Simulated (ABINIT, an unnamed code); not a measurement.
# Cs (Im-3m): electron-phonon coupling, part 4 of 6

Aim: phonons of metallic Cs (Im-3m) and how strongly they couple to the electrons.

ABINIT 10.8.3; DFT PBE, scalar-relativistic, plane waves, PseudoDojo norm-conserving pseudopotentials.

So far. Step 7 (Interpolated phonon bands): All branches are real along the path. Step 8 (Density of states): At 300 K the heat capacity has reached 100 % of the Dulong-Petit value. The relaxed cell has a = 6.163 Å (conventional setting).

## 10. Coupling on the Fermi surface

The double-delta sum over the Fermi surface is done by tetrahedra, which need no width.

eph.abi reads:

```
# electron-phonon driver
optdriver 7
eph_task 1
getwfk_filepath "nscfo_WFK"
getddb_filepath "all_DDB"
getdvdb_filepath "all_DVDB"
ddb_ngqpt 4 4 4
eph_intmeth 2
eph_fsewin 0.15
symdynmat 0
dipdip 0
dipquad 0
quadquad 0
ph_ngqpt 12 12 12
ph_nqshift 1
ph_qshift 0.0 0.0 0.0
ph_intmeth 1
ph_smear 3.0 meV
ph_ndivsm 8
ph_nqpath 6
ph_qpath 
    0.0 0.0 0.0
    0.5 -0.5 0.5
    0.0 0.0 0.5
    0.0 0.0 0.0
    0.25 0.25 0.25
    0.5 -0.5 0.5
prtphdos 0

# basis, mesh and filling
ecut 19.0
ngkpt 16 16 16
nshiftk 1
shiftk 0.0 0.0 0.0
istwfk *1
occopt 7
tsmear 0.01
nband 10
nstep 100
diemac 1000000.0
prtebands 0
prtgsr 0

# cell and atoms
acell 3*1.0 Angstrom
rprim 
    -3.081617079 3.081617079 3.081617079
    3.081617079 -3.081617079 3.081617079
    3.081617079 3.081617079 -3.081617079
ntypat 1
znucl 55
natom 1
typat 1
xred 
    0.0 0.0 0.0
pp_dirpath "./pseudo"
pseudos "Cs.upf"
```

Launch:

```
mrgdv merge all_DVDB dfpt_gammao_POT1 dfpt_qo_DS1_POT1 dfpt_qo_DS1_POT2 dfpt_qo_DS2_POT1 dfpt_qo_DS2_POT2 dfpt_qo_DS3_POT1 dfpt_qo_DS3_POT3 dfpt_qo_DS4_POT1 dfpt_qo_DS5_POT1 dfpt_qo_DS6_POT1 dfpt_qo_DS6_POT3 dfpt_qo_DS7_POT1
OMP_NUM_THREADS=1 mpirun -n 4 abinit eph.abi > eph.log
```

eph.abo, the main output file:

```text
[banners, grids, parts of the stress and lines that vanish by symmetry left out]
- input  file    -> eph.abi
- output file    -> eph.abo
- root for input  files -> ephi
- root for output files -> epho

 Symmetries : space group Im -3 m (#229); Bravais cI (body-center cubic)
================================================================================
 Values of the parameters that define the memory need of the present run
     intxc =       0    ionmov =       0      iscf =       7    lmnmax =       8
     lnmax =       8     mgfft =      40  mpssoang =       4    mqgrid =    3001
     natom =       1  nloc_mem =       1    nspden =       1   nspinor =       1
    nsppol =       1      nsym =      48    n1xccc =    2501    ntypat =       1
    occopt =       7   xclevel =       2
-    mband =          10        mffmem =           1         mkmem =          37
       mpw =        3168          nfft =       64000          nkpt =         145
================================================================================
================================================================================

--------------------------------------------------------------------------------
------------- Echo of variables that govern the present computation ------------
--------------------------------------------------------------------------------
-
- outvars: echo of selected default values
-   iomode0 =  0 , fftalg0 =312 , wfoptalg0 =  0
-
- outvars: echo of global parameters not present in the input file
-  max_nthreads =    1
-
 -outvars: echo values of preprocessed input variables --------
            acell      1.8897261259E+00  1.8897261259E+00  1.8897261259E+00 Bohr
              amu      1.32905430E+02
        ddb_ngqpt        4    4    4
           dipdip           0
          dipquad           0
             ecut      1.90000000E+01 Hartree
       eph_fsewin      1.50000000E-01 Hartree
-          fftalg         312
           istwfk        1    0    0    0    0    0    0    0    1    0
                         0    0    0    0    0    0    0    0    0    0
                         0    0    0    0    0    0    0    0    0    0
                         0    0    0    0    0    0    0    0    0    0
                         0    0    0    0    0    0    0    0    0    0
                       outvar_i_n : Printing only first  50 k-points.
              ixc     -101130
              kpt      0.00000000E+00  0.00000000E+00  0.00000000E+00
                       6.25000000E-02  0.00000000E+00  0.00000000E+00
                       1.25000000E-01  0.00000000E+00  0.00000000E+00
                       1.87500000E-01  0.00000000E+00  0.00000000E+00
                       [...]
                       outvar_i_n : Printing only first  50 k-points.
         kptrlatt       16    0    0      0   16    0      0    0   16
          kptrlen      1.61383136E+02
P           mkmem          37
            natom           1
            nband          10
            ngfft          40      40      40
             nkpt         145
            nstep         100
             nsym          48
           ntypat           1
              occ      2.000000  2.000000  2.000000  2.000000  1.000000  0.000000
                       0.000000  0.000000  0.000000  0.000000
                       2.000000  2.000000  2.000000  2.000000  1.000000  0.000000
                       0.000000  0.000000  0.000000  0.000000
                       [...]
                       prtocc : prtvol=0, do not print more k-points.
           occopt           7
        optdriver           7
       ph_intmeth        1
        ph_ndivsm           8
         ph_ngqpt       12   12   12
        ph_nqpath           6
         ph_smear      1.10247967E-04 Hartree
        prtebands           0
           prtgsr           0
         prtphdos           0
         quadquad           0
            rprim     -3.0816170790E+00  3.0816170790E+00  3.0816170790E+00
                       3.0816170790E+00 -3.0816170790E+00  3.0816170790E+00
                       3.0816170790E+00  3.0816170790E+00 -3.0816170790E+00
          spgroup         229
        symdynmat        0
           symrel      1  0  0   0  1  0   0  0  1      -1  0  0   0 -1  0   0  0 -1
                      -1 -1 -1   0  0  1   0  1  0       1  1  1   0  0 -1   0 -1  0
                       0  1  0   1  0  0  -1 -1 -1       0 -1  0  -1  0  0   1  1  1
                       0  0  1  -1 -1 -1   1  0  0       0  0 -1   1  1  1  -1  0  0
                       [...]
            typat      1
              wtk        0.00024    0.00293    0.00293    0.00293    0.00293    0.00293
                         0.00293    0.00293    0.00146    0.00586    0.01172    0.01172
                         0.01172    0.01172    0.01172    0.01172    0.00586    0.01172
                         0.01172    0.01172    0.01172    0.00586    0.00586    0.01172
                       [...]
                       outvars : Printing only first  50 k-points.
            znucl       55.00000

================================================================================

 chkinp: Checking input parameters for consistency.

================================================================================
== DATASET  1 ==================================================================
-   mpi_nproc: 4, omp_nthreads: 1 (-1 if OMP is not activated)

--- !DatasetInfo
iteration_state: {dtset: 1, }
dimensions: {natom: 1, nkpt: 145, mband: 10, nsppol: 1, nspinor: 1, nspden: 1, mpw: 3168, }
cutoff_energies: {ecut:  19.0, pawecutdg:  -1.0, }
electrons: {nelect:   9.00000000E+00, charge:   0.00000000E+00, occopt:   7.00000000E+00, tsmear:   1.00000000E-02, }
meta: {optdriver: 7, eph_task: 1, }
...

 mkfilename: getwfk from: nscfo_WFK

 mkfilename: getddb from: all_DDB

 mkfilename: getdvdb from: all_DVDB

- Reading GS states from WFK file: nscfo_WFK
- Reading DDB from file: all_DDB
- Reading DVDB from file: all_DVDB

  ==== Info on the Cryst% object ====
 Real(R)+Recip(G) space primitive vectors, cartesian coordinates (Bohr,Bohr^-1):
 R(1)= -5.8234123  5.8234123  5.8234123  G(1)=  0.0000000  0.0858603  0.0858603
 R(2)=  5.8234123 -5.8234123  5.8234123  G(2)=  0.0858603  0.0000000  0.0858603
 R(3)=  5.8234123  5.8234123 -5.8234123  G(3)=  0.0858603  0.0858603  0.0000000
 Unit cell volume ucvol=  7.8993728E+02 bohr^3
 Angles (23,13,12)=  1.09471221E+02  1.09471221E+02  1.09471221E+02 degrees
 Time-reversal symmetry is present
 Reduced atomic positions [iatom, xred, symbol]:
    1)    0.0000000  0.0000000  0.0000000  Cs

 DDB file with 8 blocks has been read.
- Cannot find dielectric tensor and Born effective charges in DDB file: all_DDB
 Values initialized with zeros.
- Cannot find quadrupole tensor in DDB file: all_DDB
 Values initialized with zeros.
       Homogeneous q point set in the B.Z.
 Grid q points  :       64
  1)   0.00000000E+00  0.00000000E+00  0.00000000E+00
  2)   2.50000000E-01  0.00000000E+00  0.00000000E+00
  3)   5.00000000E-01  0.00000000E+00  0.00000000E+00
  4)  -2.50000000E-01  0.00000000E+00  0.00000000E+00
  5)   0.00000000E+00  2.50000000E-01  0.00000000E+00
  6)   2.50000000E-01  2.50000000E-01  0.00000000E+00
  7)   5.00000000E-01  2.50000000E-01  0.00000000E+00
  8)  -2.50000000E-01  2.50000000E-01  0.00000000E+00
  9)   0.00000000E+00  5.00000000E-01  0.00000000E+00
 10)   2.50000000E-01  5.00000000E-01  0.00000000E+00
 11)   5.00000000E-01  5.00000000E-01  0.00000000E+00
 12)  -2.50000000E-01  5.00000000E-01  0.00000000E+00
 13)   0.00000000E+00 -2.50000000E-01  0.00000000E+00
 14)   2.50000000E-01 -2.50000000E-01  0.00000000E+00
[...]
58)   2.50000000E-01  5.00000000E-01 -2.50000000E-01
 59)   5.00000000E-01  5.00000000E-01 -2.50000000E-01
 60)  -2.50000000E-01  5.00000000E-01 -2.50000000E-01
 61)   0.00000000E+00 -2.50000000E-01 -2.50000000E-01
 62)   2.50000000E-01 -2.50000000E-01 -2.50000000E-01
 63)   5.00000000E-01 -2.50000000E-01 -2.50000000E-01
 64)  -2.50000000E-01 -2.50000000E-01 -2.50000000E-01

 The interatomic forces have been obtained

--- Pseudopotential description ------------------------------------------------
- pspini: atom type   1  psp file is ./pseudo/Cs.upf

   2.05349721E+02                                ecore*ucvol(ha*bohr**3)
--------------------------------------------------------------------------------

 Linear tetrahedron method.
 Mesh step:  10.0 (meV) with npts: 3143
 From emin: -24.7 to emax:   6.7 (eV)
 Number of k-points in the IBZ: 145
 Fermi level:   1.39510768E+00 (eV)
 Total electron DOS at Fermi level in states/eV:   1.37859828E+00
 Total number of electrons at eF:    9.0

- Writing electron DOS to file: epho_EDOS

 ==== Fermi surface info ====
 FS integration done with tetrahedron method
 Total number of k-points in the full mesh: 4096
 For spin: 1
    Number of BZ k-points close to the Fermi surface: 4096 [100.0 %]
    Maximum number of bands crossing the Fermi level: 6
    min band: 5
    Max band: 10

 q-point =    0.000000E+00    0.000000E+00    0.000000E+00
 Mode number    Frequency (Ha)  Linewidth (Ha)  Lambda(q,n)
    1        0.000000E+00    0.000000E+00    0.000000E+00
    2        0.000000E+00    0.000000E+00    0.000000E+00
    3        0.000000E+00    0.000000E+00    0.000000E+00

 q-point =    2.500000E-01    0.000000E+00    0.000000E+00
 Mode number    Frequency (Ha)  Linewidth (Ha)  Lambda(q,n)
    1        2.433749E-05    7.216701E-10    1.033829E-02
    2        6.979080E-05    4.377749E-10    7.626342E-04
    3        1.097998E-04    2.305532E-07    1.622667E-01

 q-point =    5.000000E-01    0.000000E+00    0.000000E+00
 Mode number    Frequency (Ha)  Linewidth (Ha)  Lambda(q,n)
    1        3.278845E-05    5.997967E-10    4.733953E-03
    2        9.898761E-05    3.584462E-10    3.104016E-04
    3        1.593985E-04    1.562555E-07    5.218296E-02

 q-point =    2.500000E-01    2.500000E-01    0.000000E+00
 Mode number    Frequency (Ha)  Linewidth (Ha)  Lambda(q,n)
    1        6.103097E-05    6.753990E-08    1.538585E-01
    2        1.104552E-04    2.928649E-08    2.036841E-02
    3        1.452901E-04    1.040132E-07    4.180984E-02

 q-point =    2.500000E-01    2.500000E-01    2.500000E-01
 Mode number    Frequency (Ha)  Linewidth (Ha)  Lambda(q,n)
[...]
q-point =   -2.500000E-01    2.500000E-01    2.500000E-01
 Mode number    Frequency (Ha)  Linewidth (Ha)  Lambda(q,n)
[...]
3        1.102866E-04    1.114068E-07    7.771915E-02

 q-point =    5.000000E-01    5.000000E-01    2.500000E-01
 Mode number    Frequency (Ha)  Linewidth (Ha)  Lambda(q,n)
    1        1.030410E-04    2.050458E-08    1.638675E-02
    2        1.258694E-04    2.940509E-08    1.574867E-02
    3        1.532279E-04    8.277173E-08    2.991356E-02

 q-point =    5.000000E-01    5.000000E-01    5.000000E-01
 Mode number    Frequency (Ha)  Linewidth (Ha)  Lambda(q,n)
    1        1.487159E-04    2.490802E-08    9.556223E-03
    2        1.487159E-04    2.490837E-08    9.556358E-03
    3        1.487159E-04    1.959209E-08    7.516709E-03

 lambda=   0.1479

== END DATASET(S) ==============================================================
================================================================================

 -outvars: echo values of variables after computation
            acell      1.8897261259E+00  1.8897261259E+00  1.8897261259E+00 Bohr
           etotal      0.0000000000E+00
            fcart      0.0000000000E+00  0.0000000000E+00  0.0000000000E+00
           strten      0.0000000000E+00  0.0000000000E+00  0.0000000000E+00
================================================================================
```

Numbers from this step:

```
electron-phonon coupling constant                   : 0.1479
density of states at the Fermi level                : 1.379 states/eV/cell
logarithmic mean frequency weighted by the coupling : 28.5 K
```

Couplings of single modes at the solved wavevectors; frequencies and widths converted from Hartree. Mode couplings:

| q (fractions) | mode | frequency (cm⁻¹) | lambda | linewidth (GHz) |
| --- | --- | --- | --- | --- |
| 0.25 0 0 | 1 | 5.3 | 0.0103 | 0 |
| 0.25 0 0 | 2 | 15.3 | 8.00e-4 | 0 |
| 0.25 0 0 | 3 | 24.1 | 0.1623 | 1.52 |
| 0.5 0 0 | 1 | 7.2 | 0.0047 | 0 |
| 0.5 0 0 | 2 | 21.7 | 3.00e-4 | 0 |
| 0.5 0 0 | 3 | 35 | 0.0522 | 1.03 |
| 0.25 0.25 0 | 1 | 13.4 | 0.1539 | 0.44 |
| 0.25 0.25 0 | 2 | 24.2 | 0.0204 | 0.19 |
| 0.25 0.25 0 | 3 | 31.9 | 0.0418 | 0.68 |
| 0.25 0.25 0.25 | 1 | 26 | 0.0416 | 0.45 |
| 0.25 0.25 0.25 | 2 | 26 | 0.0416 | 0.45 |
| 0.25 0.25 0.25 | 3 | 26 | 0.0415 | 0.45 |
| -0.25 0.25 0.25 | 1 | 22.3 | 0.031 | 0.25 |
| -0.25 0.25 0.25 | 2 | 22.3 | 0.031 | 0.25 |
| -0.25 0.25 0.25 | 3 | 24.2 | 0.0777 | 0.73 |
| 0.5 0.5 0.25 | 1 | 22.6 | 0.0164 | 0.13 |
| 0.5 0.5 0.25 | 2 | 27.6 | 0.0157 | 0.19 |
| 0.5 0.5 0.25 | 3 | 33.6 | 0.0299 | 0.54 |
| 0.5 0.5 0.5 | 1 | 32.6 | 0.0096 | 0.16 |
| 0.5 0.5 0.5 | 2 | 32.6 | 0.0096 | 0.16 |
| 0.5 0.5 0.5 | 3 | 32.6 | 0.0075 | 0.13 |

ω_log is not in the output file: it is worked out here from the mode couplings with the weights of the stars. The run also writes an interpolated α²F; it is smeared by 3 meV, which distorts soft spectra, and is not used here.

λ sums to 0.15 on the q mesh, where the acoustic modes at Γ count as zero; the strongest single coupling, 0.16, is that of mode 3 at q = (0.25 0 0) (the Gaussian sums give totals of 0.24 and 0.19).

(Continued in part 5 of 6.)

[Host names and launcher messages were left out of these logs when they were recorded.]

[Logs are printed without paths, hosts, clocks, repeated set-up lines and the standing remarks that a program may print on its own settings, such as how far it seeks lower states.]

[Hosts, paths, dates, database ids (printed as entryN), source tags and the programs' standing remarks are cut or masked in the printed files.]
